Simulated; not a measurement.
# Charge state +1 of V_Al in AlN (F-43m), part 2 of 2

How does the lattice of AlN (F-43m) respond to V_Al at charge +1, and which states lie at the filling edge? The model is a cell of 54 host atoms with 1 Al taken out.

Plane-wave PAW DFT, r2SCAN; relaxation and single points of a defect supercell at fixed charge in a uniform background.

So far: Set-up; Geometry, r2SCAN.

**3. Levels and charges at this geometry**

Level of this step: plane-wave PAW DFT, r2SCAN; single point of a charged defect supercell on the structure relaxed with r2SCAN; PAW set soft_1.

Defect states can disperse in a cell of this size, so the energy is taken again at a 2×2×2 shifted mesh, on the relaxed structure. This run also reports how far each state near the gap is spread.

The sampling is now a 2×2×2 shifted mesh.

File qp1.point/input.yaml:

```yaml
crystal:
  checkpoint: "../qp1.relax_smeared.run"
  host: checkpoint
total_charge: 1
basis:
  ecutwfc: 500
  xc_grid: 2
hamiltonian:
  xc: r2scan
  pseudopotentials: { kind: paw, paw: { folder: soft_1 } }
kpoints:
  mp_grid: { grid: [2, 2, 2], shift: [0.5, 0.5, 0.5] }
scf:
  occupations: { method: fermi_dirac, width: 0.01 }
  max_iter: 60
output:
  forces: true
  eigenvalues: true
  charged_corrections:
    epsilon: 4.64
    static_epsilon: 8.51
    defect_position: [0.333333, 0.666667, 0.666667]
  eigenstates: { localisation: true }
  populations: true
  band_densities: [{ bands: [v1, v1] }, { bands: [c1, c1] }]
  write_density: true
  write_potential: true
  volumetric_format: npy
checkpoint:
  read: "../qp1.relax_smeared.run"
  write: "../qp1.point.run"
  compress: false
  write_wavefunctions: false
  write_every: 100000
```

The run is started by

```sh
$ dft run input.yaml --threads 8 --pin off --max-ram 15073MiB --backend cpu --events-out ev --progress --plain --runs-dir out
```

Numbers of over 12 decimals in the logs are rounded to 6 here.

Output:

```text
[...]
crystal.checkpoint: the structure is that of <dir>, a `relax` run, at its step 8: its result, under r2scan at a charge of 1 e; 53 atoms read, 0 with a starting moment; crystal.structure_sha256 for this input is
[...]
Crystal: 53 atoms, lattice volume = 513.928 Å³
Basis set: ecut = 500 eV, 13107 PW (Γ), exchange–correlation on 144×144×144 points (8 copies of the dense FFT grid, shifted against one another)
Bands: 159, of which v1, the nominal top of the filled ones, is band 106 counted from 1 (105 counted from 0)
Symmetry: 1 space group operations
[...]
k-points: 4 of 8 (time reversal used)
[...]
Stability of the state it starts from, as read at its close in the unpolarized treatment: not read negative (Ritz values of 1 − χ₀K, real part plus size of imaginary part, from 1.0 to 1.1, by its mixing steps under no symmetry)
[...]
SCF iter  12: F=-24521.255263 eV  HF=-24521.255263 eV  |F-HF|=4.93e-8  |Δ(HF+E_count)|=   5.52e-9  Δρ=2.79e-6  dr2=5.84e-8  dr2_τ=5.32e-9  ethr=4.72e-11  ⟨swp⟩=19.8  Hψ=5465  notcnv=0
SCF 1 converged in 12 iterations: F = -24521.255263 eV  dr2 = 5.84e-8
[...]
SCF converged after 12 iterations
Free energy (F): -24521.255263 eV
[...]
Internal energy: -24521.255257 eV  (E = F + TS)
E sigma→0 (E₀):  -24521.255260 eV
Entropy (-TS):   -0.000006 eV (-0.000 meV/atom)
Fermi energy:    7.658815 eV
[...]
--- Forces (eV/Å), atoms counted from 1 ---
  atom   1  Al     0.05946890     0.02981489     0.05358313
  atom   2  N     -0.06767575    -0.03881457    -0.06738931
  [... 15 atoms left out ...]
  atom  18  N      0.04794773     0.19861676     0.27565693
  [... 2 atoms left out ...]
  atom  21  Al    -0.01517915    -0.04729064    -0.01496755
  [... 1 atom left out ...]
  atom  23  Al     0.22542425    -0.23590314     0.09303793
  [... 6 atoms left out ...]
  atom  30  N      0.19177298     0.04149801     0.27584951
  atom  31  Al     0.04593824     0.05485574    -0.20161364
  [... 1 atom left out ...]
  atom  33  Al     0.14611874     0.14427098    -0.01380999
  atom  34  N     -0.28277229    -0.28279733    -0.18144336
  atom  35  N      0.15754132     0.15434444    -0.36027158
  [... 14 atoms left out ...]
  atom  50  Al    -0.03867008     0.00192032    -0.02092978
  [... 1 atom left out ...]
  atom  52  Al    -0.21388502     0.23964450     0.09760846
  [... 1 atom left out ...]
  max |Σ_I F_I| component: 2.17e-2 eV/Å
--- Charged-cell corrections in eV (Makov–Payne, q = +1.000 e, ε = 4.640 of the electrons, 8.510 with the ions) ---
[...]
E_corr1          = +0.559512  (monopole, q²α_M/2εL)
  F Makov-Payne    = n/a  (the rows are of the electrons' constant alone; dft place-levels tells what screens the charge)
[...]
--- Band table (eV) ---
[...]
[... further k-points left out ...]
--- Löwdin populations: 53 sites ---
  site symbol       q [e]
     0     Al      1.8328
     1      N      6.0759
  [... 15 atoms left out ...]
    17      N      5.7643
  [... 2 atoms left out ...]
    20     Al      1.8461
  [... 1 atom left out ...]
    22     Al      1.8408
  [... 6 atoms left out ...]
    29      N      5.7638
    30     Al      1.8372
  [... 1 atom left out ...]
    32     Al      1.8389
    33      N      5.7889
    34      N      5.8057
  [... 14 atoms left out ...]
    49     Al      1.8460
  [... 1 atom left out ...]
    51     Al      1.8408
  [... 1 atom left out ...]
  spilling = 0.008039 (of n_electrons = 212.000000)
--- Band densities, each state counted as filled ---
  window                                       electrons  max residual (eV)  cut levels
  bands: [v1, v1]                               2.000000             2.9e-9           0
  bands: [c1, c1]                               2.000000             2.5e-4           0
```

Run time: 49 s. Hardware: 8 threads of Arm Neoverse N1, shared host; peak memory 2.4 GiB.

Under r2SCAN at a 2×2×2 shifted mesh the largest force component on this structure is 0.36 eV/Å, so it isn't at rest in these settings.

States next to the filling edge at the first k-point, on the run's own zero (eigenstates.tsv). The participation number counts the atoms that a state is spread over, of 53; bands count from 0.

| spin | band | energy (eV) | occupation | participation | largest share on | share |
| --- | --- | --- | --- | --- | --- | --- |
| both | 100 | 6.881 | 2.00 | 30.2 | N41 | 0.06 |
| both | 101 | 6.931 | 2.00 | 30.2 | N16 | 0.06 |
| both | 102 | 6.933 | 2.00 | 29.9 | N12 | 0.06 |
| both | 103 | 7.133 | 2.00 | 27.0 | N37 | 0.06 |
| both | 104 | 7.156 | 2.00 | 26.1 | N10 | 0.06 |
| both | 105 | 7.560 | 2.00 | 4.1 | N35 | 0.47 |
| both | 106 | 7.857 | 0.00 | 5.2 | N34 | 0.38 |
| both | 107 | 7.901 | 0.00 | 4.6 | N30 | 0.32 |
| both | 108 | 12.742 | 0.00 | 48.3 | Al9 | 0.03 |
| both | 109 | 12.824 | 0.00 | 47.9 | Al9 | 0.03 |
| both | 110 | 12.845 | 0.00 | 47.2 | Al9 | 0.04 |

Under r2SCAN at the first k-point of a 2×2×2 shifted mesh, the highest filled state is spread over 4 of 53 atoms, and the lowest empty one, 0.30 eV above it, is spread over 5 of 53 atoms.

Valence electrons by atom (Löwdin), nearest atoms first, with the excess over far atoms of the same element, which can also hold differences between inequivalent host sites (the log counts sites from 0):

| atom | distance from the centre (Å) | electrons | excess |
| --- | --- | --- | --- |
| N34 | 1.88 | 5.789 | -0.257 |
| N35 | 1.96 | 5.806 | -0.241 |
| N30 | 2.10 | 5.764 | -0.282 |
| N18 | 2.10 | 5.764 | -0.282 |
| Al33 | 2.97 | 1.839 | 0.005 |
| Al31 | 2.97 | 1.837 | 0.003 |
| Al50 | 2.98 | 1.846 | 0.012 |
| Al21 | 2.98 | 1.846 | 0.012 |

Smooth density of the highest filled band in the ac plane at fractional y = 0.667, through the centre, with atoms of Al within 0.45 Å of it.

Ten steps, logarithmic in the rise over the least value, from '0' (0.000 Å⁻³) to '9' (0.063 Å⁻³), each cell a mean:
```
0010001100233221000122332
2232101222343211111111244
3355422444455422322321245
5377643467656543443443245
5489864468975653465455335
5489875468997553466556534
2368875446898632246535531
0146765445677641014433430
0023455555555542001221220
0001234566654432100010010
0110023578876421001100000
0121002468998531011110000
0122101247998642012210000
0122210123566532113321000
0111110002555421012321000
0011000001566652001111000
0000000011245653111000000
0000000234323443333210000
1110000135543222345420000
1111000124664212355531000
1211000134455322345433210
1232110135553221123444320
1233210024665210012355420
0012210002455320001244420
```
Columns run along a (9.0 Å), rows up along c (9.0 Å). Atoms in or near the plane, at fractional coordinates: Al at (0.00, 0.01), Al at (0.00, 0.33), Al at (0.00, 0.66), Al at (0.33, 0.00), Al at (0.33, 0.34), Al at (0.67, 0.00), Al at (0.67, 0.34), Al at (0.67, 0.66).

Smooth density of the lowest empty band in the ac plane at fractional y = 0.667, through the centre, with atoms of Al within 0.45 Å of it.

Values in units of 1e-2 Å⁻³, 13 rows by 16 columns, each cell a mean:
```
0.1 0.1 0.1 0.0 0.1 0.1 0.2 0.3 0.2 0.1 0.1 0.0 0.1 0.1 0.1 0.2
0.5 0.5 0.6 0.2 0.4 1.1 0.7 1.1 0.8 0.1 0.2 0.2 0.3 0.2 0.1 0.7
0.6 1.3 2.6 0.9 0.4 2.3 6.7 3.3 1.2 0.6 0.3 1.3 0.7 1.1 0.4 0.5
0.2 0.7 2.4 1.4 0.3 0.7 4.4 7.5 1.9 0.3 0.1 0.9 0.9 0.5 0.7 0.1
0.0 0.1 0.5 0.5 0.2 0.2 0.5 1.4 1.4 0.4 0.0 0.1 0.2 0.1 0.1 0.0
0.0 0.0 0.1 0.1 0.3 1.4 2.6 1.4 0.4 0.2 0.0 0.1 0.1 0.0 0.0 0.0
0.0 0.1 0.0 0.0 0.2 1.5 6.4 6.7 1.6 0.2 0.0 0.0 0.1 0.0 0.0 0.0
0.0 0.0 0.1 0.0 0.0 0.2 0.9 1.6 0.6 0.2 0.0 0.0 0.1 0.0 0.0 0.0
0.0 0.0 0.0 0.0 0.0 0.0 0.3 1.1 1.2 0.5 0.0 0.0 0.0 0.0 0.0 0.0
0.0 0.0 0.0 0.0 0.0 0.2 0.4 0.3 0.4 0.3 0.2 0.4 0.2 0.0 0.0 0.0
0.0 0.0 0.0 0.0 0.0 0.2 0.7 0.9 0.3 0.0 0.2 0.9 0.6 0.1 0.0 0.0
0.1 0.1 0.1 0.1 0.0 0.3 0.8 0.7 0.3 0.1 0.1 0.3 0.4 0.5 0.3 0.0
0.0 0.0 0.0 0.0 0.0 0.1 0.6 0.9 0.4 0.1 0.0 0.0 0.3 0.7 0.5 0.1
```
Columns run along a (9.0 Å), rows up along c (9.0 Å). Atoms in or near the plane, at fractional coordinates: Al at (0.00, 0.01), Al at (0.00, 0.33), Al at (0.00, 0.66), Al at (0.33, 0.00), Al at (0.33, 0.34), Al at (0.67, 0.00), Al at (0.67, 0.34), Al at (0.67, 0.66).

Electrostatic potential energy in the ac plane at fractional y = 0.667, through the centre, with atoms of Al within 0.45 Å of it. With pseudopotentials it is smooth inside the atoms' cores, unlike the true potential.

Ten even steps from '0' (-6 eV) to '9' (17 eV), each cell a mean:
```
8503662288126630683056512
0003665202015663010046651
3235677632135666422356765
6456778776556666654466666
5336788887424654552036545
2435788888623410133014200
2156788888865402412444114
9226788999887514971265229
9504788899988730794056404
2103678888888762021046630
2124677888888776421256664
6445666777667766654466666
5402553356325643454036544
2410330013412410023104300
3134420551344403631444114
9415640697046513992266318
9703662167026640483056513
1102665201025664110046641
3124666642246666532356665
6545666665356666664466666
5412554455104543452035433
1310330013202410023014200
4134420440344403522445116
9415640696046514981266218
```
Columns run along a (9.0 Å; values clipped at the 3rd and 97th percentile), rows up along c (9.0 Å). Atoms in or near the plane, at fractional coordinates: Al at (0.00, 0.01), Al at (0.00, 0.33), Al at (0.00, 0.66), Al at (0.33, 0.00), Al at (0.33, 0.34), Al at (0.67, 0.00), Al at (0.67, 0.34), Al at (0.67, 0.66).

From the caveats of place-levels on the r2SCAN run of this state at a 2×2×2 shifted mesh, each cut to its opening words:

- charge +1: it parts from the run at its places by a charge that spreads by about 1.6 Å along one vector (1.3 Å or more is wide), by its potential at epsilon 4.64, taken [...]
- charge +1: its alignment with the host at atomic sites is doubtful: the mean over the far sites moves by -0.3726 eV from their farther parts to their nearer, more than [...]
- charge +1: the host's ions (past the first shell or, of a walk that freed a part, those that it held) aren't shown at rest: they stand up to 0.068 Å off their sites, 0.40 [...]

**4. Summary of results**

```json
{
 "charge": "+1",
 "total moment": "none, the run has no spin polarisation",
 "energy over the lowest state of this charge, uncorrected": "1.08 eV",
 "energy gained in the first finished relaxation of this state as set up": "2.29 eV, from the randomly displaced start",
 "largest displacement from the ideal sites": "0.27 Å",
 "atoms nearest to the centre": "N 1.88, N 1.96, N 2.10, N 2.10, Al 2.97, Al 2.97, Al 2.98, Al 2.98, Al 2.99, Al 2.99, Al 3.01, Al 3.01, Al 3.02, Al 3.02 Å",
 "correction by place-levels, image charge and alignment (r2SCAN)": "-0.24 eV",
 "highest filled state at the first k-point": "spread over 4 of 53 atoms",
 "lowest empty state at the first k-point": "0.30 eV above it, spread over 5 of 53 atoms"
}
```

At charge +1 the cell relaxes by 2.29 eV from its start (a figure that depends in part on that start) in its first finished relaxation; after the last one (r2SCAN) atoms stand up to 0.27 Å from the ideal sites; at the first k-point the highest filled state is spread over 4 of 53 atoms and the lowest empty one lies 0.30 eV above it. place-levels (r2SCAN) holds charge +1 at 2 μB (lowest) and 0 μB (0.96 eV over the lowest), and puts (+1/0) at 0.25 eV above the valence top, with a gap of 3.99 eV. Another run of this charge, with another spin or start, lies 1.08 eV lower under r2SCAN at a 2×2×2 shifted mesh, so this is not the ground state. The energy fell by 2.287 eV from the randomly displaced start; against the sites as typed, N18 ends farthest off, by 0.27 Å, once the mean shift is taken out. Fixed occupations did not converge here, and a width of 0.01 eV did. Limits: the images are only 9.0 Å apart; r2SCAN makes the gap too small and tends to spread out bound carriers; force components of up to 0.36 eV/Å remain in a run at the final settings.

[Logs are printed without paths, hosts, clocks, repeated set-up lines and the standing remarks that a program may print on its own settings, such as how far it seeks lower states.]

[Hosts, paths, dates, database ids (printed as entryN), source tags and the programs' standing remarks are cut or masked in the printed files.]

[A defect's name tells the site on which it was built; relaxed atoms can leave that site.]

[For some hosts the program warned that the k-mesh of the response run may be too coarse for force constants and the static dielectric constant; such warnings are not shown here.]
